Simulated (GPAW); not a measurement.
# Be2C (Fm-3m): dielectric function

Wanted: the dielectric function of Be2C (Fm-3m), with cost.

Method: PBE and many-body steps on it, plane waves, in GPAW 26.7.0.

The database entry behind the starting cell differs from later determinations by our own check (0.1 to 0.3 % short, probably kX units), so it need not match the best structure at ambient conditions.

### Step 1. The structure

It takes space group Fm-3m (No. 225, cubic). The conventional cell has a = 4.330 Å, b = 4.330 Å, c = 4.330 Å, α = 90.00°, β = 90.00°, γ = 90.00°. Nearest to Be lie 4 C at 1.87 Å. C has 8 Be at 1.87 Å nearest. Farther neighbours are not listed.

Coordinates:

```xyz
3
Lattice="0.0000 2.1650 2.1650 2.1650 0.0000 2.1650 2.1650 2.1650 0.0000" Properties=species:S:1:pos:R:3 pbc="T T T"
Be    1.0825    1.0825    1.0825
Be    3.2475    3.2475    3.2475
C     0.0000    0.0000    0.0000
```

The cell and positions come from the Crystallography Open Database and are kept as given unless a step says otherwise.

### Step 2. Empty states on the mesh, 10×10×10 mesh, 26 bands

This step: GPAW 26.7.0; DFT, PBE, plane waves, PAW.

The sums over transitions need many empty states on a uniform mesh; this step solves for them.

run.py reads:

```python
import json
import numpy as np
from gpaw.mpi import world
from gpaw import GPAW

calc = GPAW('gs.gpw').fixed_density(kpts={'size': (10, 10, 10), 'gamma': True},
    nbands=32,
    convergence={'bands': 26},
    txt='nscf.txt')
calc.write('full.gpw', mode='all')
res = {}
kpts = calc.get_ibz_k_points()
res['kpts'] = kpts
res['eigenvalues'] = [calc.get_eigenvalues(kpt=k) for k in range(len(kpts))]
res['n_electrons'] = calc.get_number_of_electrons()

if world.rank == 0:
    with open('result.json', 'w') as f:
        json.dump(res, f, default=lambda x: x.tolist())
```

Run with:

```sh
$ mpirun -n 4 gpaw python run.py
```

Numbers of over 12 decimals in the logs are rounded to 6 here.

Log:

```text
Diagonalizing LCAO Hamiltonian
Converting LCAO to pw mode
convergence criteria:
- Maximum integral of absolute [eigenst]ate change: 4e-08 eV^2 / valence electron
maximum number of iterations: 100

SCF iterations
|iter     |     time |      energy | eigst |  dens |
|iter:   1|  |             | +3.40 |       |
|iter:   2|  |             | +1.75 |       |
|iter:   3|  |             | -0.33 |       |
[...]
|iter:   7|  |             | -6.10 |       |
|iter:   8|  |             | -7.00 |       |
|iter:   9|  |             | -7.70c|       |
SCF steps: 9
  __  _  _
 | _ |_)|_||  |
 |__||  | ||/\| - 26.7.0

Input parameters:
  mode=PW(ecut=600.0),
  convergence={'bands': 26},
  gpts=array([18, 18, 18]),
  kpts=MonkhorstPack(size=(10, 10, 10), gamma=True),
  maxiter=100,
  nbands=32,
  occupations=Occupations(name='fermi-dirac', width=0.001, fixmagmom=False),
  parallel={},
  xc=XC(name='PBE')
# Writing to full.gpw (mode='all')
  [... matrices ...]

timing:  # [seconds]
  Total: 0.069  # ━━━━━━━━━━━━━━━━━━━━━━━━━━━━━━━━━━━━━━━━━━━━━━━━━━━━━━━━━━━
```

Run time: 10 s. Hardware: 4 MPI ranks of Intel Xeon Platinum 8223CL at 3.00GHz (Skylake/Cascade Lake), shared host; peak memory 0.65 GiB; 40 s of CPU time.

This step gave:

* gap: 1.161 eV
* k of the valence top: 0, 0, 0
* k of the conduction bottom: 0.5, 0.5, 0
* least direct gap: 4.109 eV
* k points computed: 47
* lowest point of the top converged band, above the valence top: 44.28 eV

On this mesh the gap is 1.161 eV.

### Step 3. RPA response

The response function is computed on a frequency grid, with local fields up to the given cutoff.

This step: linear response, RPA, on PBE, plane waves, PAW.

run.py reads:

```python
import json
import numpy as np
from gpaw.mpi import world
from gpaw.response.df import DielectricFunction

df = DielectricFunction('full.gpw',
    ecut=50,
    nbands=26,
    eta=0.2,
    frequencies={'type': 'nonlinear', 'domega0': 0.05, 'omega2': 10.0},
    intraband=False,
    txt='df.txt')
res = {'optical': {}, 'eels': []}
for d in 'x':
    y0, y = df.get_dielectric_function(direction=d, xc='RPA', filename=None)
    res['optical'][d] = [y0.real, y0.imag, y.real, y.imag]
res['w'] = df.get_frequencies()
for q_c in [[0.1, 0, 0], [0.2, 0, 0], [0.5, 0, 0], [0.8, 0, 0], [1.2, 0, 0]]:
    res['eels'].append(df.get_eels_spectrum(q_c=q_c, xc='RPA', filename=None))

if world.rank == 0:
    with open('result.json', 'w') as f:
        json.dump(res, f, default=lambda x: x.tolist())
```

Run with:

```sh
$ mpirun -n 4 gpaw python run.py
```

Log:

```text
Using integrator: PointIntegrator
NonLinearFrequencyDescriptor(from 0.000 to 69.230 eV, 359 points)
Nonperiodic BCs:  [False False False]
Using integrator: PointIntegrator
NonLinearFrequencyDescriptor(from 0.000 to 69.230 eV, 359 points)
Nonperiodic BCs:  [False False False]

Calculating chi0 body with:
    Ground state adapter containing:
    Number of spins: 1
    Number of kpoints: 1000
    Number of irreducible kpoints: 47
    Number of completely occupied states: 4
    Number of partially occupied states: 4
    Occupied states memory: 0.35595703125 M / cpu

    Linear response parametrization:
    q_c: [0.0, 0.0, 0.0]
    Number of frequency points: 359
    Planewave cutoff: 50.0
    Number of bands: 26
    Number of planewaves: 15
    Broadening (eta): 0.2
    comm.size: 4
    kncomm.size: 4
    blockcomm.size: 1

    Memory estimate of potentially large arrays:
        chi0_wGG: 1.232529 M / cpu
Integrating chi0 body.

Symmetries of q_c:
    Direct symmetries (Uq -> q): 48
    Indirect symmetries (TUq -> q): 0
In total 48 allowed symmetries.

  [... matrices ...]
47 groups of equivalent kpoints. 95.3% reduction.

Integral kind: spectral function

Calculating chi0 optical extensions with:
    Ground state adapter containing:
    Number of spins: 1
    Number of kpoints: 1000
    Number of irreducible kpoints: 47
    Number of completely occupied states: 4
    Number of partially occupied states: 4
    Occupied states memory: 0.35595703125 M / cpu

    Linear response parametrization:
    Number of frequency points: 359
    Planewave cutoff: 50.0
    Number of bands: 26
    Number of planewaves: 15
    Broadening (eta): 0.2
Integrating chi0 head and wings.

Symmetries of q_c:
    Direct symmetries (Uq -> q): 48
    Indirect symmetries (TUq -> q): 0
In total 48 allowed symmetries.

  [... matrices ...]
47 groups of equivalent kpoints. 95.3% reduction.

Integral kind: spectral function wings

Calculating chi0 body with:
    Ground state adapter containing:
    Number of spins: 1
    Number of kpoints: 1000
    Number of irreducible kpoints: 47
    Number of completely occupied states: 4
    Number of partially occupied states: 4
    Occupied states memory: 0.35595703125 M / cpu

    Linear response parametrization:
    q_c: [0.1, 0.0, 0.0]
    Number of frequency points: 359
    Planewave cutoff: 50.0
    Number of bands: 26
    Number of planewaves: 15
    Broadening (eta): 0.2
    comm.size: 4
    kncomm.size: 4
    blockcomm.size: 1

    Memory estimate of potentially large arrays:
        chi0_wGG: 1.232529 M / cpu
Integrating chi0 body.

Symmetries of q_c:
    Direct symmetries (Uq -> q): 6
    Indirect symmetries (TUq -> q): 0
In total 6 allowed symmetries.

  [... matrices ...]
220 groups of equivalent kpoints. 78.0% reduction.

Integral kind: spectral function

[... 4 further calls ...]
```

Wall time 11 s (4 MPI ranks); peak memory 0.78 GiB; 42 s of CPU time.

Numbers from this step:

* ε at zero frequency: 6.659
* the same without local fields: 7.100

The static value is 6.66.

RPA, broadening 0.2 eV. ε₂ against photon energy; read off at these points:

```csv
photon energy (eV),"xx, no local fields","xx, local fields"
0.0,0,0
1.0,0.0470,0.0418
2.0,0.110,0.0972
3.0,0.230,0.202
4.0,1.08,0.939
5.0,3.82,3.28
6.0,6.17,5.08
7.0,21.0,16.9
7.2,23.8,20.7
8.0,13.1,12.2
9.0,10.5,11.4
10.0,5.51,5.45
11.0,3.70,3.77
12.0,3.45,3.60
13.0,2.04,2.22
14.0,1.33,1.39
15.0,1.12,1.21
16.0,0.807,0.881
17.0,1.05,1.09
18.0,0.396,0.435
19.0,0.412,0.440
20.0,0.325,0.342
21.0,0.332,0.355
22.0,0.283,0.287
23.0,0.326,0.312
24.0,0.404,0.444
25.0,0.302,0.306
26.0,0.338,0.325
27.0,0.305,0.298
28.0,0.210,0.198
29.0,0.211,0.207
30.0,0.202,0.193
31.0,0.152,0.144
32.0,0.130,0.142
33.0,0.0959,0.112
34.0,0.0668,0.0799
35.0,0.0866,0.0970
36.0,0.0710,0.0853
37.0,0.0479,0.0540
38.0,0.0663,0.0627
39.0,0.0951,0.0951
```

The loss function, xx has structure finer than the step of the table below, so its rows give means over 2 eV, whole bins alone (the curve runs from 0 to 39.8 eV). Peaks (eV: height): 21.6: 3.96, 24.4: 2.38.

Optical limit, local fields. The loss function, xx by energy loss; means over each step:

energy loss (eV), loss function, xx and a bar:
```
        2       0.00 
        4       0.01 
        6       0.03 
        8       0.07 #
       10       0.12 #
       12       0.18 ##
       14       0.26 ###
       16       0.47 #####
       18       0.73 #######
       20       1.98 ####################
       22       3.02 ##############################
       24       2.04 ####################
       26       1.82 ##################
       28       1.50 ###############
       30       0.95 #########
       32       0.59 ######
       34       0.32 ###
       36       0.24 ##
       38       0.15 #
```

The -Im 1/eps(q) has structure finer than the step of the table below, so its rows give means over 2 eV, whole bins alone (the curve runs from 0 to 39.8 eV). Peaks (eV: height): q = 0.251 1/A 21.6: 3.11; q = 0.503 1/A 20.8: 2.37, 23.2: 2.23, 26.0: 2.47; q = 1.257 1/A 21.0: 0.970, 26.8: 1.66, 32.6: 1.15; q = 2.011 1/A 22.0: 0.628, 25.2: 0.617, 34.2: 0.804; q = 3.016 1/A 25.8: 0.256, 34.4: 0.355.

RPA, local fields; q along the first reciprocal vector. -Im 1/eps(q) against energy loss; means over each step:

```csv
energy loss (eV),q = 0.251 1/A,q = 0.503 1/A,q = 1.257 1/A,q = 2.011 1/A,q = 3.016 1/A
2,0.00181,0.00163,0.00114,8.6e-4,8.1e-4
4,0.00735,0.00524,0.00365,0.00290,0.00484
6,0.0270,0.0220,0.0142,0.0142,0.0266
8,0.0598,0.0494,0.0343,0.0486,0.0628
10,0.122,0.112,0.0721,0.0957,0.104
12,0.162,0.162,0.153,0.134,0.117
14,0.260,0.236,0.178,0.163,0.128
16,0.385,0.367,0.270,0.168,0.128
18,0.740,0.726,0.537,0.234,0.142
20,1.73,1.64,0.848,0.397,0.197
22,2.67,1.97,0.713,0.578,0.211
24,2.06,1.99,0.881,0.553,0.217
26,2.10,2.27,1.48,0.580,0.244
28,1.65,1.69,1.57,0.504,0.202
30,1.08,1.18,1.33,0.608,0.217
32,0.680,0.788,1.04,0.639,0.267
34,0.384,0.447,0.967,0.747,0.316
36,0.261,0.275,0.654,0.514,0.246
38,0.175,0.207,0.594,0.532,0.176
```

### Step 4. ALDA response

This step: linear response, ALDA, on PBE, plane waves, PAW.

Changes to run.py since step 3:

```diff
@@ -14,7 +14,7 @@
 for d in 'x':
-    y0, y = df.get_dielectric_function(direction=d, xc='RPA', filename=None)
+    y0, y = df.get_dielectric_function(direction=d, xc='ALDA', filename=None)
     res['optical'][d] = [y0.real, y0.imag, y.real, y.imag]
 res['w'] = df.get_frequencies()
-for q_c in [[0.1, 0, 0], [0.2, 0, 0], [0.5, 0, 0], [0.8, 0, 0], [1.2, 0, 0]]:
-    res['eels'].append(df.get_eels_spectrum(q_c=q_c, xc='RPA', filename=None))
+for q_c in [[0.5, 0, 0]]:
+    res['eels'].append(df.get_eels_spectrum(q_c=q_c, xc='ALDA', filename=None))
```

Run with:

```sh
$ mpirun -n 4 gpaw python run.py
```

Log:

```text
Using integrator: PointIntegrator
NonLinearFrequencyDescriptor(from 0.000 to 69.230 eV, 359 points)
Nonperiodic BCs:  [False False False]
Using integrator: PointIntegrator
NonLinearFrequencyDescriptor(from 0.000 to 69.230 eV, 359 points)
Nonperiodic BCs:  [False False False]

Calculating chi0 body with:
    Ground state adapter containing:
    Number of spins: 1
    Number of kpoints: 1000
    Number of irreducible kpoints: 47
    Number of completely occupied states: 4
    Number of partially occupied states: 4
    Occupied states memory: 0.35595703125 M / cpu

    Linear response parametrization:
    q_c: [0.0, 0.0, 0.0]
    Number of frequency points: 359
    Planewave cutoff: 50.0
    Number of bands: 26
    Number of planewaves: 15
    Broadening (eta): 0.2
    comm.size: 4
    kncomm.size: 4
    blockcomm.size: 1

    Memory estimate of potentially large arrays:
        chi0_wGG: 1.232529 M / cpu
Integrating chi0 body.

Symmetries of q_c:
    Direct symmetries (Uq -> q): 48
    Indirect symmetries (TUq -> q): 0
In total 48 allowed symmetries.

  [... matrices ...]
47 groups of equivalent kpoints. 95.3% reduction.

Integral kind: spectral function

Calculating chi0 optical extensions with:
    Ground state adapter containing:
    Number of spins: 1
    Number of kpoints: 1000
    Number of irreducible kpoints: 47
    Number of completely occupied states: 4
    Number of partially occupied states: 4
    Occupied states memory: 0.35595703125 M / cpu

    Linear response parametrization:
    Number of frequency points: 359
    Planewave cutoff: 50.0
    Number of bands: 26
    Number of planewaves: 15
    Broadening (eta): 0.2
Integrating chi0 head and wings.

Symmetries of q_c:
    Direct symmetries (Uq -> q): 48
    Indirect symmetries (TUq -> q): 0
[...]
In total: 1.0 of the surface norm square could be covered on average

    RSHE of atom 2
      (l,m)   max weight  avg weight  included
[...]
In total: 1.0 of the surface norm square is covered on average
      In total: 1.0 of the surface norm square could be covered on average

  [... matrices ...]

Calculating chi0 body with:
    Ground state adapter containing:
    Number of spins: 1
    Number of kpoints: 1000
    Number of irreducible kpoints: 47
    Number of completely occupied states: 4
    Number of partially occupied states: 4
    Occupied states memory: 0.35595703125 M / cpu

    Linear response parametrization:
    q_c: [0.5, 0.0, 0.0]
    Number of frequency points: 359
    Planewave cutoff: 50.0
    Number of bands: 26
    Number of planewaves: 14
    Broadening (eta): 0.2
    comm.size: 4
    kncomm.size: 4
    blockcomm.size: 1

    Memory estimate of potentially large arrays:
        chi0_wGG: 1.073669 M / cpu
Integrating chi0 body.

Symmetries of q_c:
    Direct symmetries (Uq -> q): 12
    Indirect symmetries (TUq -> q): 0
In total 12 allowed symmetries.

  [... matrices ...]
116 groups of equivalent kpoints. 88.4% reduction.

Integral kind: spectral function

Calculating ALDA kernel
Calculating f(G)
    Calculating PAW corrections

    RSHE of atom 0
      (l,m)   max weight  avg weight  included
[...]
In total: 1.0 of the surface norm square is covered on average
      In total: 1.0 of the surface norm square could be covered on average

    RSHE of atom 1
      (l,m)   max weight  avg weight  included
[...]
In total: 1.0 of the surface norm square is covered on average
      In total: 1.0 of the surface norm square could be covered on average

    RSHE of atom 2
      (l,m)   max weight  avg weight  included
[...]
[... further lines of this kind ...]
[...]
(4,-2)  0.00000000  0.00000000  yes
      (4,-1)  0.00000000  0.00000000  yes
      In total: 1.0 of the surface norm square is covered on average
      In total: 1.0 of the surface norm square could be covered on average
```

It took 6 s on 4 MPI ranks; peak memory 0.76 GiB.

Numbers from this step:

- ε at zero frequency: 6.761
- the same without local fields: 7.100

The static value is 6.76.

ALDA, broadening 0.2 eV. Table of ε₂ by photon energy; read off at these points:

```csv
photon energy (eV),"xx, no local fields","xx, local fields"
0.0,0,0
1.0,0.0470,0.0429
2.0,0.110,0.0999
3.0,0.230,0.208
4.0,1.08,0.965
5.0,3.82,3.37
6.0,6.17,5.29
7.0,21.0,17.9
7.2,23.8,21.6
8.0,13.1,12.4
9.0,10.5,11.2
10.0,5.51,5.47
11.0,3.70,3.76
12.0,3.45,3.58
13.0,2.04,2.18
14.0,1.33,1.39
15.0,1.12,1.19
16.0,0.807,0.864
17.0,1.05,1.09
18.0,0.396,0.425
19.0,0.412,0.435
20.0,0.325,0.340
21.0,0.332,0.351
22.0,0.283,0.289
23.0,0.326,0.321
24.0,0.404,0.427
25.0,0.302,0.303
26.0,0.338,0.328
27.0,0.305,0.301
28.0,0.210,0.204
29.0,0.211,0.210
30.0,0.202,0.196
31.0,0.152,0.154
32.0,0.130,0.146
33.0,0.0959,0.110
34.0,0.0668,0.0765
35.0,0.0866,0.0967
36.0,0.0710,0.0811
37.0,0.0479,0.0526
38.0,0.0663,0.0650
39.0,0.0951,0.0981
```

(Continued in part 2 of 2.)

[Paths, hosts, dates, memory and timing lines, banners, echoed tables and standing remarks are left out of the program output.]

[Logs are printed without paths, hosts, clocks, repeated set-up lines and the standing remarks that a program may print on its own settings, such as how far it seeks lower states.]

[Runs of the session that timed out or met a known fault of the program may be left out.]

[Hosts, paths, dates, database ids (printed as entryN), source tags and the programs' standing remarks are cut or masked in the printed files.]
